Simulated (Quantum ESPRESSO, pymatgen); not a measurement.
# Al2O3 (corundum): a ladder of relaxations against experiment

A determination of Al2O3 (corundum) (doi:10.1107/S1600576714003379, 2014; from the Crystallography Open Database) has the symmetry R-3c by its coordinates and, in the standard setting, a = 4.7582 Å, c = 12.9897 Å, at 298 K. The entry comes from a compilation or from a paper whose title names another subject. Of 10 other database entries left by a screen for date, conditions and known doubts (one for each paper, copies merged, outliers from papers on other subjects dropped), 10 agree within 0.3 % on the edges; their volumes differ by -0.2 to +0.5 %. An edge of 4.76026 Å at 300 K is reported in pmc:8703277. The database also has entries of this formula in Pna2_1 and C2/m, which weren't examined. The calculations give a static lattice, without the thermal and zero-point expansion that the measured cell holds, so a cell somewhat smaller than measured can be the better one. How near does each level of theory come, and at what cost?

Main program and level: Quantum ESPRESSO 7.5; plane-wave DFT, scalar-relativistic, without spin-orbit coupling; levels PBE, PBEsol, LDA, vdW-DF-cx, rVV10 and rev-vdW-DF2, program as each step says.

### Step 1. The starting structure

The structure is trigonal, space group R-3c (No. 167). Conventional cell: a = 4.758 Å, b = 4.758 Å, c = 12.990 Å, α = 90.00°, β = 90.00°, γ = 120.00°. Nearest to Al lie 6 O at 1.85 to 1.97 Å. O has 4 Al at 1.85 to 1.97 Å nearest. Farther neighbours and most contacts between anions are not listed.

### Step 2. PBE, the base run (Quantum ESPRESSO, GBRV 1.5 ultrasoft)

The work starts with PBE at the base settings of this series. The cutoff is 544 eV.

pw.in reads:

```
&control
  calculation = 'vc-relax'
  pseudo_dir = './'
  outdir = './tmp'
  disk_io = 'none'
  tstress = .true.
  tprnfor = .true.
  forc_conv_thr = 3.89e-04
  etot_conv_thr = 1.0e-4
  nstep = 60
/
&system
  ibrav = 0
  nat = 10
  ntyp = 2
  ecutwfc = 40
  ecutrho = 240
  occupations = 'smearing'
  smearing = 'fd'
  degauss = 0.00367
/
&electrons
  conv_thr = 5.0e-08
  mixing_beta = 0.4
  electron_maxstep = 120
/
&ions
/
&cell
  press_conv_thr = 0.15
/
ATOMIC_SPECIES
  Al 26.982 al_pbe_v1.uspp.F.UPF
  O 15.999 o_pbe_v1.2.uspp.F.UPF
CELL_PARAMETERS angstrom
  2.37907600 1.37356017 4.32990000
  -2.37907600 1.37356017 4.32990000
  0.00000000 -2.74712034 4.32990000
ATOMIC_POSITIONS crystal
  Al 0.35229000 0.35229000 0.35229000
  Al 0.14771000 0.14771000 0.14771000
  Al 0.64771000 0.64771000 0.64771000
  Al 0.85229000 0.85229000 0.85229000
  O 0.55621000 0.94379000 0.25000000
  O 0.25000000 0.55621000 0.94379000
  O 0.94379000 0.25000000 0.55621000
  O 0.44379000 0.05621000 0.75000000
  O 0.75000000 0.44379000 0.05621000
  O 0.05621000 0.75000000 0.44379000
K_POINTS automatic
  7 7 7 0 0 0
```

The run is started by

```console
$ OMP_NUM_THREADS=1 mpirun -n 8 pw.x -nk 8 -in pw.in > pw.x.log
```

What it wrote:

```text
Program PWSCF v.7.5 starts

     This program is part of the open-source Quantum ESPRESSO suite
     for quantum simulation of materials; please cite
         "P. Giannozzi et al., J. Phys.:Condens. Matter 21 395502 (2009);
         "P. Giannozzi et al., J. Phys.:Condens. Matter 29 465901 (2017);
         "P. Giannozzi et al., J. Chem. Phys. 152 154105 (2020);
          URL
     in publications or presentations arising from this work. More details at

     Parallel version (MPI & OpenMP), running on       8 processor cores
     Number of MPI processes:                 8
     Threads/MPI process:                     1

     MPI processes distributed on     1 nodes
     19858 MiB available memory on the printing compute node when the environment starts

     Current dimensions of program PWSCF are:
     Max number of different atomic species (ntypx) = 10
     Max number of k-points (npk) =  40000
     Max angular momentum in pseudopotentials (lmaxx) =  4
     Message from routine setup:
     using ibrav=0 with symmetry is DISCOURAGED, use correct ibrav instead

     K-points division:     npool     =       8
     Subspace diagonalization in iterative solution of the eigenvalue problem:
     a serial algorithm will be used

     G-vector sticks info
     --------------------
     sticks:   dense  smooth     PW     G-vecs:    dense   smooth      PW
     Sum        1477     985    297                35999    19545    3307

     Using Slab Decomposition

     bravais-lattice index     =            0
     lattice parameter (alat)  =       9.6902  a.u.
     unit-cell volume          =     572.9038 (a.u.)^3
     number of atoms/cell      =           10
     number of atomic types    =            2
     number of electrons       =        48.00
     number of Kohn-Sham states=           29
     kinetic-energy cutoff     =      40.0000  Ry
     charge density cutoff     =     240.0000  Ry
     scf convergence threshold =      5.0E-08
     mixing beta               =       0.4000
     number of iterations used =            8  plain     mixing
     energy convergence thresh.=      1.0E-04
     force convergence thresh. =      3.9E-04
     press convergence thresh. =      1.5E-01
     Exchange-correlation= SLA  PW   PBE  PBE
                           (   1   4   3   4   0   0   0)
     nstep                     =           60

     celldm(1)=   9.690206  celldm(2)=   0.000000  celldm(3)=   0.000000
     celldm(4)=   0.000000  celldm(5)=   0.000000  celldm(6)=   0.000000

     crystal axes: (cart. coord. in units of alat)
               a(1) = (   0.463953   0.267864   0.844391 )
               a(2) = (  -0.463953   0.267864   0.844391 )
               a(3) = (   0.000000  -0.535727   0.844391 )

     reciprocal axes: (cart. coord. in units 2 pi/alat)
               b(1) = (  1.077695  0.622207  0.394762 )
               b(2) = ( -1.077695  0.622207  0.394762 )
               b(3) = (  0.000000 -1.244415  0.394762 )

     PseudoPot. # 1 for Al read from file:
     ./al_pbe_v1.uspp.F.UPF
     Pseudo is Ultrasoft + core correction, Zval =  3.0
     Generated by new atomic code, or converted to UPF format
     Using radial grid of  893 points,  3 beta functions with:
                l(1) =   0
                l(2) =   1
                l(3) =   2
     Q(r) pseudized with  8 coefficients,  rinner =    0.900   0.900   0.900
                                                       0.900   0.900

     PseudoPot. # 2 for O  read from file:
     ./o_pbe_v1.2.uspp.F.UPF
     Pseudo is Ultrasoft + core correction, Zval =  6.0
     Generated by new atomic code, or converted to UPF format
     Using radial grid of  737 points,  5 beta functions with:
                l(1) =   0
                l(2) =   0
                l(3) =   1
                l(4) =   1
                l(5) =   2
     Q(r) pseudized with  8 coefficients,  rinner =    0.900   0.900   0.900
                                                       0.900   0.900

     atomic species   valence    mass     pseudopotential
     Al                3.00    26.98200     Al( 1.00)
     O                 6.00    15.99900     O ( 1.00)

     12 Sym. Ops., with inversion, found ( 6 have fractional translation)

   Cartesian axes

     site n.     atom                  positions (alat units)
         1        Al     tau(   1) = (  -0.0000000   0.0000000   0.8924118  )
         2        Al     tau(   2) = (  -0.0000000   0.0000000   0.3741751  )
         3        Al     tau(   3) = (   0.0000000   0.0000000   1.6407620  )
         4        Al     tau(   4) = (  -0.0000000  -0.0000000   2.1589986  )
         5        O      tau(   5) = (  -0.1798190   0.2678635   1.4776847  )
         6        O      tau(   6) = (  -0.1420671  -0.2896596   1.4776847  )
         7        O      tau(   7) = (   0.3218861   0.0217961   1.4776847  )
         8        O      tau(   8) = (   0.1798190  -0.2678635   1.0554891  )
         9        O      tau(   9) = (   0.1420671   0.2896596   1.0554891  )
        10        O      tau(  10) = (  -0.3218861  -0.0217961   1.0554891  )

     number of k points=    44  Fermi-Dirac smearing, width (Ry)=  0.0037
     [... k-point list left out ...]

     Dense  grid:    35999 G-vectors     FFT dimensions: (  48,  48,  48)

[...]
b(1) = (  1.064694  0.614701  0.390216 )
               b(2) = ( -1.064694  0.614701  0.390216 )
               b(3) = (  0.000000 -1.229402  0.390216 )

     PseudoPot. # 1 for Al read from file:
     ./al_pbe_v1.uspp.F.UPF
     Pseudo is Ultrasoft + core correction, Zval =  3.0
     Generated by new atomic code, or converted to UPF format
     Using radial grid of  893 points,  3 beta functions with:
                l(1) =   0
                l(2) =   1
                l(3) =   2
     Q(r) pseudized with  8 coefficients,  rinner =    0.900   0.900   0.900
                                                       0.900   0.900

     PseudoPot. # 2 for O  read from file:
     ./o_pbe_v1.2.uspp.F.UPF
     Pseudo is Ultrasoft + core correction, Zval =  6.0
     Generated by new atomic code, or converted to UPF format
     Using radial grid of  737 points,  5 beta functions with:
                l(1) =   0
                l(2) =   0
                l(3) =   1
                l(4) =   1
                l(5) =   2
     Q(r) pseudized with  8 coefficients,  rinner =    0.900   0.900   0.900
                                                       0.900   0.900

     atomic species   valence    mass     pseudopotential
     Al                3.00    26.98200     Al( 1.00)
     O                 6.00    15.99900     O ( 1.00)

     12 Sym. Ops., with inversion, found ( 6 have fractional translation)

   Cartesian axes

     site n.     atom                  positions (alat units)
         1        Al     tau(   1) = (  -0.0000000   0.0000000   0.9026258  )
         2        Al     tau(   2) = (  -0.0000000   0.0000000   0.3787145  )
         3        Al     tau(   3) = (   0.0000000   0.0000000   1.6600547  )
         4        Al     tau(   4) = (   0.0000000  -0.0000000   2.1839660  )
         5        O      tau(   5) = (  -0.1820616   0.2711344   1.4948970  )
         6        O      tau(   6) = (  -0.1437785  -0.2932372   1.4948970  )
         7        O      tau(   7) = (   0.3258401   0.0221027   1.4948970  )
         8        O      tau(   8) = (   0.1820616  -0.2711344   1.0677835  )
         9        O      tau(   9) = (   0.1437785   0.2932372   1.0677835  )
        10        O      tau(  10) = (  -0.3258401  -0.0221027   1.0677835  )

     number of k points=    44  Fermi-Dirac smearing, width (Ry)=  0.0037
     [... k-point list left out ...]

     Dense  grid:    37199 G-vectors     FFT dimensions: (  50,  50,  50)

     Smooth grid:    20313 G-vectors     FFT dimensions: (  40,  40,  40)

     Estimated max dynamical RAM per process >      50.38 MB

     Estimated total dynamical RAM >     339.49 MB

     Initial potential from superposition of free atoms

     starting charge      47.9901, renormalised to      48.0000
     Starting wfcs are   40 randomized atomic wfcs

[...]
per-process dynamical memory:    42.9 Mb

     Self-consistent Calculation

[...]
total energy              =    -221.93656670 Ry
[...]
iteration #  7     ecut=    40.00 Ry     beta= 0.40
     Davidson diagonalization with overlap
     ethr =  9.10E-08,  avg # of iterations =  3.0

     total cpu time spent up to now is      181.6 secs

     total energy              =    -221.93660369 Ry
     estimated scf accuracy    <       0.00002066 Ry

     iteration #  8     ecut=    40.00 Ry     beta= 0.40
     Davidson diagonalization with overlap
     ethr =  4.30E-08,  avg # of iterations =  2.0

     total cpu time spent up to now is      185.3 secs

     total energy              =    -221.93660735 Ry
     estimated scf accuracy    <       0.00000002 Ry

     iteration #  9     ecut=    40.00 Ry     beta= 0.40
     Davidson diagonalization with overlap
     ethr =  4.66E-11,  avg # of iterations =  4.1

     total cpu time spent up to now is      190.6 secs

     total energy              =    -221.93660738 Ry
     estimated scf accuracy    <       0.00000031 Ry

     iteration # 10     ecut=    40.00 Ry     beta= 0.40
     Davidson diagonalization with overlap
     ethr =  4.66E-11,  avg # of iterations =  3.0

     total cpu time spent up to now is      195.6 secs

     total energy              =    -221.93660744 Ry
     estimated scf accuracy    <          2.0E-09 Ry

     iteration # 11     ecut=    40.00 Ry     beta= 0.40
     Davidson diagonalization with overlap
     ethr =  4.09E-12,  avg # of iterations =  2.0

     total cpu time spent up to now is      199.5 secs

     End of self-consistent calculation
     [... eigenvalues left out ...]
     the Fermi energy is    11.7348 ev

!    total energy              =    -221.93660745 Ry
     estimated scf accuracy    <          4.4E-11 Ry
     smearing contrib. (-TS)   =      -0.00000000 Ry
     internal energy E=F+TS    =    -221.93660745 Ry

     The total energy is F=E-TS. E is the sum of the following terms:
     one-electron contribution =     -40.47054462 Ry
     hartree contribution      =      55.07152766 Ry
     xc contribution           =     -62.34760704 Ry
     ewald contribution        =    -174.18998345 Ry

     convergence has been achieved in  11 iterations

     Forces acting on atoms (cartesian axes, Ry/au):

[...]
atom    6 type  2   force =     0.00001793   -0.00003105    0.00000000
     atom    7 type  2   force =     0.00001793    0.00003105   -0.00000000
     atom    8 type  2   force =     0.00003586   -0.00000000   -0.00000000
     atom    9 type  2   force =    -0.00001793    0.00003105    0.00000000
     atom   10 type  2   force =    -0.00001793   -0.00003105   -0.00000000

     Total force =     0.000179     Total SCF correction =     0.000004

     Computing stress (Cartesian axis) and pressure

          total   stress  (Ry/bohr**3)                   (kbar)     P=        0.94
   0.00000621   0.00000000   0.00000000            0.91        0.00        0.00
   0.00000000   0.00000621   0.00000000            0.00        0.91        0.00
  -0.00000000  -0.00000000   0.00000672           -0.00       -0.00        0.99

     Message from routine punch:
     Nothing written, as per user request (disk_io='none')

     [... timings left out ...]
=------------------------------------------------------------------------------=
   JOB DONE.
=------------------------------------------------------------------------------=
```

Elapsed: 3.4 min, on 8 MPI ranks of Arm Neoverse N1, shared host; peak memory 0.67 GiB.

The steps of the relaxation:

```
step  energy less that of the first step (eV)  largest force (eV/Å)  volume (Å³)
   1                                   0.0000                0.0423        84.90
   2                                  -0.0787                0.0302        88.86
   3                                  -0.0849                0.0088        88.04
   4                                  -0.0850                0.0038        88.00
   5                                  -0.0850                0.0019        87.99
   6                                  -0.0869                0.0020        87.99
```

```
conventional cell, symmetrised  before   after  change
                         a (Å)   4.758   4.816  +1.2 %
                         b (Å)   4.758   4.816  +1.2 %
                         c (Å)  12.990  13.141  +1.2 %
              volume (Å³/atom)    8.49    8.80  +3.7 %
```

Final coordinates:

```xyz
10
Lattice="2.4081 1.3903 4.3803 -2.4081 1.3903 4.3803 0.0000 -2.7807 4.3803" Properties=species:S:1:pos:R:3 pbc="T T T"
Al    0.0000    0.0000    4.6285
Al    0.0000    0.0000    1.9420
Al    0.0000    0.0000    8.5125
Al    0.0000    0.0000   11.1990
O    -0.9336    1.3903    7.6656
O    -0.7373   -1.5037    7.6656
O     1.6709    0.1133    7.6656
O     0.9336   -1.3903    5.4754
O     0.7373    1.5037    5.4754
O    -1.6709   -0.1133    5.4754
```

Quantum ESPRESSO ends a cell relaxation with one calculation on a basis chosen anew, whose energy isn't comparable with those of the walk. The program keeps the symmetry of the start, so no distortion to lower symmetry was tested.

Conventional cell: a = 4.8163 Å (+1.22 %), c = 13.1410 Å (+1.16 %); volume 8.799 Å³ an atom.

PBE: volume error +3.6 %.

### Step 3. PBEsol

PBEsol was built with lattice constants of solids in mind.

pw.in, as its differences from that of step 2:

```diff
@@ -32,4 +32,4 @@
 ATOMIC_SPECIES
-  Al 26.982 al_pbe_v1.uspp.F.UPF
-  O 15.999 o_pbe_v1.2.uspp.F.UPF
+  Al 26.982 al_pbesol_v1.uspp.F.UPF
+  O 15.999 o_pbesol_v1.2.uspp.F.UPF
 CELL_PARAMETERS angstrom
```

What it wrote:

```text
[banner, memory and clock lines left out]
Program PWSCF v.7.5 starts

          URL

     Message from routine setup:
     using ibrav=0 with symmetry is DISCOURAGED, use correct ibrav instead

     G-vector sticks info

     bravais-lattice index     =            0
     lattice parameter (alat)  =       9.6902  a.u.
     unit-cell volume          =     572.9038 (a.u.)^3
     number of atoms/cell      =           10
[...]
SCF correction compared to forces is large: reduce conv_thr to get better values

     Computing stress (Cartesian axis) and pressure

          total   stress  (Ry/bohr**3)                   (kbar)     P=        0.27
[...]
-0.00000000   0.00000168  -0.00000000           -0.00        0.25       -0.00
   0.00000000  -0.00000000   0.00000207            0.00       -0.00        0.30

     Message from routine punch:
     Nothing written, as per user request (disk_io='none')

     [... timings left out ...]
[key lines of the parts left out:]
!    total energy              =    -221.40920184 Ry
the Fermi energy is    12.0239 ev
convergence has been achieved in  11 iterations
```

The job ended after 2.6 min (8 MPI ranks; peak memory 0.66 GiB).

Conventional cell: a = 4.7798 Å (+0.45 %), c = 13.0281 Å (+0.30 %); volume 8.592 Å³ an atom.

PBEsol: volume error +1.2 %, against +3.6 % for PBE; the edges move by 0.86 % at most.

### Step 4. LDA

LDA binds too strongly as a rule, so it should give a small cell.

pw.in, as its differences from that of step 3:

```diff
@@ -32,4 +32,4 @@
 ATOMIC_SPECIES
-  Al 26.982 al_pbesol_v1.uspp.F.UPF
-  O 15.999 o_pbesol_v1.2.uspp.F.UPF
+  Al 26.982 al_lda_v1.uspp.F.UPF
+  O 15.999 o_lda_v1.2.uspp.F.UPF
 CELL_PARAMETERS angstrom
```

What it wrote:

```text
[banner, memory and clock lines left out]
Program PWSCF v.7.5 starts

          URL

     Message from routine setup:
     using ibrav=0 with symmetry is DISCOURAGED, use correct ibrav instead

     G-vector sticks info

     bravais-lattice index     =            0
     lattice parameter (alat)  =       9.6902  a.u.
     unit-cell volume          =     572.9038 (a.u.)^3
     number of atoms/cell      =           10
[...]
Total force =     0.000154     Total SCF correction =     0.000008

     Computing stress (Cartesian axis) and pressure

          total   stress  (Ry/bohr**3)                   (kbar)     P=       -0.21
[...]
-0.00000000  -0.00000175  -0.00000000           -0.00       -0.26       -0.00
  -0.00000000  -0.00000000  -0.00000082           -0.00       -0.00       -0.12

     Message from routine punch:
     Nothing written, as per user request (disk_io='none')

     [... timings left out ...]
[key lines of the parts left out:]
!    total energy              =    -221.75225871 Ry
the Fermi energy is    12.2319 ev
convergence has been achieved in  11 iterations
```

It took 2.2 min on 8 MPI ranks; peak memory 0.63 GiB.

Conventional cell: a = 4.7403 Å (-0.38 %), c = 12.9165 Å (-0.56 %); volume 8.379 Å³ an atom.

LDA: volume error -1.3 %, against +3.6 % for PBE; the edges move by 1.71 % at most.

[end of part 1 of 2]

[Logs are printed without paths, hosts, clocks, repeated set-up lines and the standing remarks that a program may print on its own settings, such as how far it seeks lower states.]

[Hosts, paths, dates, database ids (printed as entryN), source tags and the programs' standing remarks are cut or masked in the printed files.]

[Quantum ESPRESSO's closing line is left out.]
